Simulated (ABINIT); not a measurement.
Records of electronic-structure calculations.

```xyz
1
Lattice="-1.622 1.622 1.622 1.622 -1.622 1.622 1.622 1.622 -1.622" Properties=species:S:1:pos:R:3 pbc="T T T" subject="Ta (Im-3m): electron-phonon coupling" method="DFT LDA, scalar-relativistic, plane waves, PseudoDojo norm-conserving pseudopotentials" program="ABINIT 10.8.3" settings_of_one_run="cutoff 25 Ha, 12×12×12 k-mesh, nonlocal form Legendre, Gaussian occupations, smearing width 0.01 Ha, tolvrs 1.00e-10, 4×4×4 q-mesh" notes="The program’s warnings: ASR/=0 not allowed with q/=0 => ASR reset to 0 locally 
. The base run prints -0.59 GPa, mostly the error of a finite basis; the relaxation, with a smoothed and higher cutoff, had brought the cell to rest. These are harmonic frequencies at zero temperature: anharmonic shifts and linewidths and thermal expansion are left out. Spin-orbit coupling is left out, which can matter for the heavy elements here. In a metal the frequencies hang on the k mesh and the smearing, most of all near Kohn anomalies." space_group_after_relaxation="Im-3m" volume_per_atom="17.1 Å³" q_mesh="4×4×4" lowest_mode_on_the_q_mesh_acoustic_ones_at_the_zone_centre_apart="68.2 cm⁻¹" zero_point_energy_per_atom="22.3 meV" heat_capacity_at_300_k="24.2 J/(mol atoms K)" vibrational_entropy_at_300_k="40.4 J/(mol atoms K)" electron_phonon_coupling_constant="0.907" logarithmic_mean_frequency_weighted_by_the_coupling="167.9 K" density_of_states_at_the_fermi_level="1.27 states/eV/cell" imaginary_modes_on_the_q_mesh="none"
Ta    0.000    0.000    0.000
```

Wall times in the study that this comes from, which may hold more runs than are used here (ABINIT, LDA, Ta, 1 atom), on shared hosts:

| run | k-mesh | cutoff | q-mesh | hardware | runs | wall time |
| --- | --- | --- | --- | --- | --- | --- |
| single point | 8×8×8 | 25 Ha | – | 4 MPI ranks of Intel Xeon Platinum 8375C at 2.90GHz (Ice Lake) | 1 | 3.4 s |
| relax cell and atoms | 12×12×12 | 32 Ha | – | 4 MPI ranks of Intel Xeon Platinum 8375C at 2.90GHz (Ice Lake) | 1 | 34 s |
| single point | 12×12×12 | 25 Ha | – | 4 MPI ranks of Intel Xeon Platinum 8375C at 2.90GHz (Ice Lake) | 1 | 6.5 s |
| zone-centre linear response | 12×12×12 | 25 Ha | – | 4 MPI ranks of Intel Xeon Platinum 8375C at 2.90GHz (Ice Lake) | 1 | 12 s |
| phonons by linear response | 12×12×12 | 25 Ha | 4×4×4 | 4 MPI ranks of Intel Xeon Platinum 8375C at 2.90GHz (Ice Lake) | 1 | 15 min |
| phonon dispersion | 12×12×12 | 25 Ha | 4×4×4 | 1 thread of Intel Xeon Platinum 8375C at 2.90GHz (Ice Lake) | 1 | 0.64 s |
| phonon density of states | 12×12×12 | 25 Ha | 4×4×4 | 1 thread of Intel Xeon Platinum 8375C at 2.90GHz (Ice Lake) | 1 | 0.74 s |
| non-self-consistent bands | 24×24×24 | 25 Ha | – | 4 MPI ranks of Intel Xeon Platinum 8375C at 2.90GHz (Ice Lake) | 1 | 20 s |
| electron-phonon coupling | 24×24×24 | 25 Ha | 4×4×4 | 4 MPI ranks of Intel Xeon Platinum 8375C at 2.90GHz (Ice Lake) | 3 | 2.1 to 3.2 min each |

Each time is that of one step. Some steps read the files of earlier runs, which need not all be listed here.

[Host names and launcher messages were left out of these logs when they were recorded.]

[Logs are printed without paths, hosts, clocks, repeated set-up lines and the standing remarks that a program may print on its own settings, such as how far it seeks lower states.]

[Hosts, paths, dates, database ids (printed as entryN), source tags and the programs' standing remarks are cut or masked in the printed files.]
